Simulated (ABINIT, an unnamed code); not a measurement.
# Excitons of MoSe2 (P6_3/mmc): kernels and approximations, part 3 of 3

Aim: the absorption spectrum of MoSe2 (P6_3/mmc) with electron-hole interaction, and what each part of the kernel does.

ABINIT 10.8.3 and the unnamed code; PBE and many-body steps on it, plane waves. Known limits of the many-body steps: not at the basis limit; exchange with frozen shells missing; no spin-orbit coupling; coarse k mesh; bindings not settled in the k mesh.

So far. Step 12 (Empty states on the mesh, 6×6×2 mesh, 66 bands): On this mesh the gap is 0.965 eV.

The database entry behind the starting cell has ideal inner coordinates that were not refined, so it need not match the best structure at ambient conditions.

### Step 13. Denser, shifted k mesh (6×6×2)

This step: Bethe-Salpeter equation on PBE with a scissors shift, plane waves, norm-conserving pseudopotentials.

Contents of run.abi:

```
acell 3*1.0 Angstrom
rprim 
  3.287999999975 0.000000000006 0.000000000000
  -1.643999999993 2.847491527619 0.000000000000
  0.000000000000 0.000000000000 12.900000000000
ntypat 2
znucl 42 34
natom 6
typat 1 1 2 2 2 2
xred 
  0.333333333333 0.666666666667 0.250000000000
  0.666666666667 0.333333333333 0.750000000000
  0.333333333333 0.666666666667 0.625000000000
  0.666666666667 0.333333333333 0.125000000000
  0.333333333333 0.666666666667 0.875000000000
  0.666666666667 0.333333333333 0.375000000000
pp_dirpath "pseudos"
pseudos "Mo.upf, Se.upf"
ecut 39
ngkpt 6 6 2
nshiftk 1
shiftk 0.11 0.21 0.31
kptopt 3
chksymbreak 0
istwfk *1
occopt 1
irdwfk 1
optdriver 99
bs_calctype 1
mbpt_sciss 0.763 eV
bs_loband 38
nband 56
bs_exchange_term 1
bs_coulomb_term 21
bs_coupling 0
bs_algorithm 2
bs_freq_mesh 0 8 0.05 eV
zcut 0.15 eV
ecuteps 3
ecutwfn 19.5
inclvkb 2
mdf_epsinf 11.55
irdden 1
bs_haydock_niter 300
bs_haydock_tol -0.02 0
indata_prefix "in"
outdata_prefix "out"
tmpdata_prefix "tmp"
```

Run with:

```bash
$ OMP_NUM_THREADS=1 mpirun -n 8 abinit run.abi > log
```

Numbers of over 12 decimals in the logs are rounded to 6 here.

The program printed:

```text
.Version 10.8.3 of ABINIT. v10.8.2 released Aug 2026.

 Symmetries : space group P6_3/m m c (#194); Bravais hP (primitive hexag.)
[... echo of the input left out ...]
== DATASET  1 ==================================================================
-   mpi_nproc: 8, omp_nthreads: 1 (-1 if OMP is not activated)

--- !DatasetInfo
iteration_state: {dtset: 1, }
dimensions: {natom: 6, nkpt: 72, mband: 56, nsppol: 1, nspinor: 1, nspden: 1, mpw: 3372, }
cutoff_energies: {ecut:  19.5, pawecutdg:  -1.0, }
[...]
0.0500  13.2770   0.0223  10.9168   0.0100  11.7430   0.0147
   0.1000  13.2880   0.0448  10.9218   0.0200  11.7502   0.0294
[...]
0.4000  13.5146   0.1907  11.0224   0.0824  11.8982   0.1222
   0.4500  13.5813   0.2185  11.0514   0.0935  11.9412   0.1390

== END DATASET(S) ==============================================================
================================================================================

 -outvars: echo values of variables after computation  --------
           etotal      0.0000000000E+00
            nband          56
             nkpt          72
          spgroup         194
 [... the other variables as echoed above ...]

 Calculation completed.
```

Numbers from this step:

* direct gap of the transition levels: 2.279 eV
* transitions in the window: 6480
* Coulomb term of one mesh cell: 0.1722 eV

Mean over the three Cartesian directions of q; broadening 0.15 eV; transition window only. Limits: finite bands, cutoff and mesh; exchange with frozen shells missing; no spin-orbit coupling; exciton not shown settled in the k mesh. Table of ε₂ by photon energy; read off at these points:

| photon energy (eV) | BSE | no electron-hole interaction | Kohn-Sham, no shift |
| --- | --- | --- | --- |
| 0.000 | 0 | 0 | 0 |
| 0.250 | 0.0748 | 0.0508 | 0.115 |
| 0.500 | 0.157 | 0.105 | 0.250 |
| 0.750 | 0.257 | 0.168 | 0.436 |
| 1.000 | 0.393 | 0.247 | 0.757 |
| 1.250 | 0.600 | 0.353 | 1.56 |
| 1.500 | 0.979 | 0.516 | 4.92 |
| 1.750 | 1.94 | 0.811 | 5.40 |
| 2.000 | 6.14 | 1.55 | 6.22 |
| 2.100 | 8.94 | 2.28 | 8.83 |
| 2.250 | 7.33 | 4.70 | 13.4 |
| 2.500 | 8.29 | 5.61 | 16.2 |
| 2.750 | 18.1 | 6.01 | 18.4 |
| 2.850 | 22.2 | 8.48 | 18.6 |
| 2.950 | 23.5 | 11.6 | 18.1 |
| 3.000 | 23.2 | 13.0 | 17.6 |
| 3.250 | 19.6 | 16.2 | 13.6 |
| 3.500 | 15.8 | 18.4 | 12.4 |
| 3.600 | 14.4 | 18.6 | 12.3 |
| 3.750 | 12.5 | 17.8 | 12.3 |
| 4.000 | 11.9 | 13.7 | 12.7 |
| 4.250 | 11.4 | 12.4 | 13.6 |
| 4.500 | 11.5 | 12.4 | 13.6 |
| 4.750 | 11.2 | 12.6 | 14.8 |
| 5.000 | 8.29 | 13.6 | 13.5 |
| 5.250 | 7.52 | 13.6 | 11.0 |
| 5.500 | 6.56 | 14.8 | 9.69 |
| 5.750 | 5.49 | 13.6 | 7.88 |
| 6.000 | 4.65 | 11.1 | 6.64 |
| 6.250 | 4.19 | 9.75 | 5.18 |
| 6.500 | 3.93 | 7.99 | 4.34 |
| 6.750 | 3.48 | 6.70 | 3.99 |
| 7.000 | 3 | 5.26 | 3.70 |
| 7.250 | 2.76 | 4.38 | 3.34 |
| 7.500 | 2.46 | 4.01 | 2.98 |
| 7.750 | 2.28 | 3.72 | 2.63 |

### Step 14. Negative scissors

Edit run.abi of step 13 so:

```diff
@@ -19,6 +19,6 @@
 ecut 39
-ngkpt 6 6 2
+ngkpt 3 3 1
 nshiftk 1
-shiftk 0.11 0.21 0.31
-kptopt 3
+shiftk 0 0 0
+kptopt 1
 chksymbreak 0
@@ -29,18 +29,15 @@
 bs_calctype 1
-mbpt_sciss 0.763 eV
-bs_loband 38
-nband 56
+mbpt_sciss -3.0 eV
+bs_loband 40
+nband 54
 bs_exchange_term 1
-bs_coulomb_term 21
+bs_coulomb_term 11
 bs_coupling 0
-bs_algorithm 2
-bs_freq_mesh 0 8 0.05 eV
+bs_algorithm 1
+bs_freq_mesh 0 1 0.05 eV
 zcut 0.15 eV
-ecuteps 3
+ecuteps 4
 ecutwfn 19.5
 inclvkb 2
-mdf_epsinf 11.55
-irdden 1
-bs_haydock_niter 300
-bs_haydock_tol -0.02 0
+irdscr 1
 indata_prefix "in"
```

The program printed:

```text
.Version 10.8.3 of ABINIT. v10.8.2 released Aug 2026.

 Symmetries : space group P6_3/m m c (#194); Bravais hP (primitive hexag.)
[... echo of the input left out ...]
== DATASET  1 ==================================================================
-   mpi_nproc: 8, omp_nthreads: 1 (-1 if OMP is not activated)

--- !DatasetInfo
iteration_state: {dtset: 1, }
dimensions: {natom: 6, nkpt: 3, mband: 54, nsppol: 1, nspinor: 1, nspden: 1, mpw: 3384, }
cutoff_energies: {ecut:  19.5, pawecutdg:  -1.0, }
electrons: {nelect:   9.20000000E+01, charge:   0.00000000E+00, occopt:   1.00000000E+00, tsmear:   1.00000000E-02, }

 Exciton: Calculation of dielectric properties by solving the Bethe-Salpeter equation
 in frequency domain and reciprocal space on a transitions basis set.
 Based on a program developed by L. Reining, V. Olevano, F. Sottile,
 S. Albrecht, and G. Onida. Incorporated in ABINIT by M. Giantomassi.

.Using double precision arithmetic ; gwpc =  8

[... cell and pseudopotentials left out ...]
--------------------------------------------------------------------------------

 ==== K-mesh for the wavefunctions ====
 Number of points in the irreducible wedge :     3
[... list of points left out ...]
 Together with 24 symmetry operations and time-reversal symmetry
 yields     9 points in the full Brillouin Zone.

 ==== Q-mesh for the screening function ====
 Number of points in the irreducible wedge :     3
[... list of points left out ...]
 Together with 24 symmetry operations and time-reversal symmetry
 yields     9 points in the full Brillouin Zone.

 vcoul_init : cutoff-mode = AUXILIARY_FUNCTION
 q-points for optical limit:   1
     1)      0.000010    0.000020    0.000030
 setmesh: FFT mesh size selected  =    15x   15x   72
[...]
q = (  0.000000  0.856409  0.000000) [r.l.u.]
 q = (  0.000000  0.000000  3.879794) [r.l.u.]
 Number of electrons calculated from density =   91.3925; Expected =   92.0000
 average of density, n =  0.112132
 r_s =    1.2865
 omega_plasma =   32.3013 [eV]

. Writing resonant excitonic Hamiltonian on file out_BSR; file size=   0.00 [Gb].
 Direct diagonalization of the resonant excitonic Hamiltonian, Matrix size= 504
. Using LAPACK sequential version.
 Excitonic eigenvalues in eV up to n=   32
********************-996.39429-927.15104-818.72303-791.16781-739.80105-643.41720
-604.01605-565.30320-515.05344-489.10060-452.59060-411.54226-368.33273-354.33932
-330.57386-312.78719-303.99463-285.63480-282.02300-263.33445-249.56813-226.75439
-211.53796-194.61190-178.92195-166.62714-159.87151-146.40669-141.44286-132.39342

 First excitonic eigenvalue= ******* [eV]
 Last  excitonic eigenvalue= 1388.89 [eV]

 GW  direct gap       0.00  0.00 [eV]
 EXC direct gap       0.00  0.00 [eV]
 EXC binding energy  -0.00  0.00 [eV]

 Excitonic eigenvalues up to the GW energy gap [eV]

 Macroscopic dielectric function:
 omega [eV] <KS_RPA_nlf>  <GW_RPA_nlf>  <BSE>
   0.0000  14.8549   0.0000  27.1270   0.0000   3.1928   0.0000
   0.0500  14.8642   0.0576  24.7865   8.7539   3.9176  -3.2648
   0.1000  14.8919   0.1159  18.9104  14.7025   5.9594  -5.9499
[...]
0.4000  15.4832   0.5281  -2.3805   7.7326  18.2393   0.6987
   0.4500  15.6643   0.6177  -2.6080   6.0444  17.8337   2.3640

 Writing KS-RPA macroscopic dielectric function without local fields to file: out_RPA_NLF_MDF
 Writing GW-RPA macroscopic dielectric function without local fields to file: out_GW_NLF_MDF
 Writing EXC Macroscopic dielectric function to file: out_EXC_MDF

== END DATASET(S) ==============================================================
================================================================================

 -outvars: echo values of variables after computation  --------
           etotal      0.0000000000E+00
            nband          54
             nkpt           3
          spgroup         194
 [... the other variables as echoed above ...]

 Calculation completed.
```

The run ended normally, though the input holds a fault or crude settings.

The fault put into this input: negative scissors.

### Step 15. The runs together

| run | mesh | transitions | broadening (eV) | direct gap (eV) | lowest state (eV) | binding (eV) | mesh cell's term (eV) | tallest peak (eV) | height |
| --- | --- | --- | --- | --- | --- | --- | --- | --- | --- |
| excitons | 3×3×1 | 1080 | 0.15 | 2.139 | 1.798 | 0.341 | 0.213 | 3.55 | 34.9 |
| triplet (no exchange term) | 3×3×1 | 792 | 0.15 | 2.139 | 1.678 | 0.460 | 0.213 | - | - |
| beyond Tamm-Dancoff | 3×3×1 | 792 | 0.15 | 2.139 | 1.790 | 0.349 | 0.213 | 3.55 | 32.7 |
| model screening | 3×3×1 | 1080 | 0.15 | 2.139 | - | - | 0.344 | 1.75 | 33.0 |
| denser, shifted k mesh (6×6×1) | 6×6×1 | 4320 | 0.15 | 2.316 | - | - | 0.217 | 2.95 | 24.2 |
| denser, shifted k mesh (6×6×2) | 6×6×2 | 6480 | 0.15 | 2.279 | - | - | 0.172 | 2.95 | 23.5 |

### Step 16. What came out

```json
{
 "excitons": "lowest state 1.798 eV (not settled in the k mesh)",
 "triplet (no exchange term)": "lowest state 1.678 eV",
 "beyond Tamm-Dancoff": "lowest state 1.790 eV (not settled in the k mesh)",
 "model screening": "tallest peak 1.8 eV",
 "denser, shifted k mesh (6×6×1)": "tallest peak 3.0 eV",
 "denser, shifted k mesh (6×6×2)": "tallest peak 3.0 eV"
}
```

In words: On the 3×3×1 mesh the lowest exciton lies at 1.798 eV, 0.341 eV below the direct gap; one cell of the mesh carries a screened Coulomb term of 0.21 eV by a cubic estimate, rough for this lattice, so this binding is not shown settled. Triplet (no exchange term), against «excitons (3×3×1)»: the lowest state moves by −0.120 eV (keys changed: bs_loband, nband, bs_exchange_term and bs_freq_mesh). Triplets are dark. Beyond Tamm-Dancoff, against «excitons (3×3×1)»: the lowest state moves by −0.008 eV (keys changed: bs_loband, nband, bs_coupling and bs_freq_mesh). Model screening, against «excitons (3×3×1)»: the tallest peak goes from 3.55 eV to 1.75 eV (keys changed: bs_coulomb_term, bs_algorithm, irdscr, mdf_epsinf, irdden, bs_haydock_niter and bs_haydock_tol). Denser, shifted k mesh (6×6×1), against «model screening (3×3×1)»: the tallest peak goes from 1.75 eV to 2.95 eV (keys changed: ngkpt, shiftk, kptopt and ecuteps). Denser, shifted k mesh (6×6×2), against «denser, shifted k mesh (6×6×1)»: the tallest peak stays (keys changed: ngkpt, bs_loband and the band window). For «beyond Tamm-Dancoff» the program prints the energy to 0.01 eV alone, so further digits and smaller shifts mean nothing. A rigid shift treats all transitions alike. In the G0W0 table the openings from the upper filled bands to the empty bands at the same k run from +0.11 to +1.10 eV (median +0.69), where the shift is +0.76 eV, so peaks stand off by such differences. Lines within a few meV of each other can be one level split by numerical noise, or distinct levels. Screening is static and electronic alone, and only transitions inside the band window count. The 3×3×1 mesh is coarse for this cell, which bears on the long-range parts of exchange and screening. The norm-conserving file of at least one element keeps a d shell over frozen s and p shells of the same row. Exchange with those shells is missing from the self-energy, an error of 0.3 to 0.9 eV in cases checked, whose sign depends on which edge lies on those atoms. The many-body steps are scalar-relativistic: spin-orbit coupling is not in them.

[Paths, hosts, dates, memory and timing lines, banners, echoed tables and standing remarks are left out of the program output.]

[Logs are printed without paths, hosts, clocks, repeated set-up lines and the standing remarks that a program may print on its own settings, such as how far it seeks lower states.]

[Runs of the session that timed out or met a known fault of the program may be left out.]

[Hosts, paths, dates, database ids (printed as entryN), source tags and the programs' standing remarks are cut or masked in the printed files.]

[G0W0 gaps are taken among the corrected bands and points alone; a level outside them can change the order at an edge.]

[Where the unnamed code stands beside ABINIT at settings called matched, ABINIT's density can come from a denser mesh and the files from another edition; pairs whose starting gaps differed by over 0.03 eV were left out, so agreement reads better than it is.]
